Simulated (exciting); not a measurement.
Consider SnS (Herzenbergite), space group Cmcm.

```
Sn S
1.0
     2.07400   -5.74000    0.00000
     2.07400    5.74000    0.00000
     0.00000    0.00000    4.17700
Sn S
2 2
Direct
  0.12000 0.88000 0.75000
  0.88000 0.12000 0.25000
  0.34900 0.65100 0.75000
  0.65100 0.34900 0.25000
```

Absorber: atom 3, with 1 Sn at 2.63 Å and 4 Sn at 2.96 Å (distorted square pyramidal, site symmetry m2m). Method: exciting, all-electron LAPW+lo, LDA, exchange and screened direct term (singlet BSE), 3×3×3 shifted k points, 34 conduction bands, |G+q| up to 3 bohr⁻¹, full RPA screening with nempty = 64, Lorentzian half width 0.45 eV.

The database entry behind the starting cell lists a temperature of 905 K, so it need not match the best structure at ambient conditions.

Predict the S K near-edge structure at this level.

Bound core exciton? Undecided on this mesh: the first bright state (over 5 % of the brightest) lies at 0.24 eV from the Kohn–Sham onset and at -0.25 eV from the lowest bare transition of its own mesh. Maxima (height): 1.6 eV (1.00), 5.4 eV (0.32), 8.9 eV (0.23), 10.5 eV (0.27), 12.3 eV (0.24) and 16.4 eV (0.28).

Energy from the Kohn–Sham onset, core level to the lowest empty state found on the meshes used; Im ε in relative units:

| E (eV) | Im ε |
| --- | --- |
| -3.5 | 0.02 |
| -3.0 | 0.03 |
| -2.5 | 0.03 |
| -2.0 | 0.04 |
| -1.5 | 0.06 |
| -1.0 | 0.09 |
| -0.5 | 0.15 |
| 0.0 | 0.31 |
| 0.5 | 0.66 |
| 1.0 | 0.91 |
| 1.5 | 0.99 |
| 2.0 | 0.90 |
| 2.5 | 0.74 |
| 3.0 | 0.60 |
| 3.5 | 0.59 |
| 4.0 | 0.44 |
| 4.5 | 0.31 |
| 5.0 | 0.29 |
| 5.5 | 0.32 |
| 6.0 | 0.25 |
| 6.5 | 0.22 |
| 7.0 | 0.21 |
| 7.5 | 0.16 |
| 8.0 | 0.16 |
| 8.5 | 0.18 |
| 9.0 | 0.23 |
| 9.5 | 0.22 |
| 10.0 | 0.25 |
| 10.5 | 0.27 |
| 11.0 | 0.24 |
| 11.5 | 0.20 |
| 12.0 | 0.23 |
| 12.5 | 0.24 |
| 13.0 | 0.23 |
| 13.5 | 0.24 |
| 14.0 | 0.22 |
| 14.5 | 0.25 |
| 15.0 | 0.26 |
| 15.5 | 0.27 |
| 16.0 | 0.28 |
| 16.5 | 0.28 |

A mesh of 27 points doesn't converge binding energies, and fine structure above the first lines is partly noise of the mesh. Exchange and the short-range direct term aren't converged in the kernel cutoff. The zero comes from the unshifted 4×4×3 ground-state mesh; it is exact only where the band minimum lies on that mesh. The structure is a published determination, not relaxed.

Measured cost of this study's runs, whether or not they are used above (exciting, LDA, LAPW, SnS, 4 atoms), all on 2 MPI ranks of Arm Neoverse N1, shared host:

| run | k-mesh | empty bands | runs | wall time |
| --- | --- | --- | --- | --- |
| SCF | 4×4×3 | – | 2 | 58 s to 2 min each |
| core-level BSE | 3×3×3 | 34 | 1 | 28 min |

Each time is that of one step. Some steps read the files of earlier runs, which need not all be listed here.

[Banner, clock and machine lines of the logs are left out without a mark of their own.]

[Logs are printed without paths, hosts, clocks, repeated set-up lines and the standing remarks that a program may print on its own settings, such as how far it seeks lower states.]

[Hosts, paths, dates, database ids (printed as entryN), source tags and the programs' standing remarks are cut or masked in the printed files.]
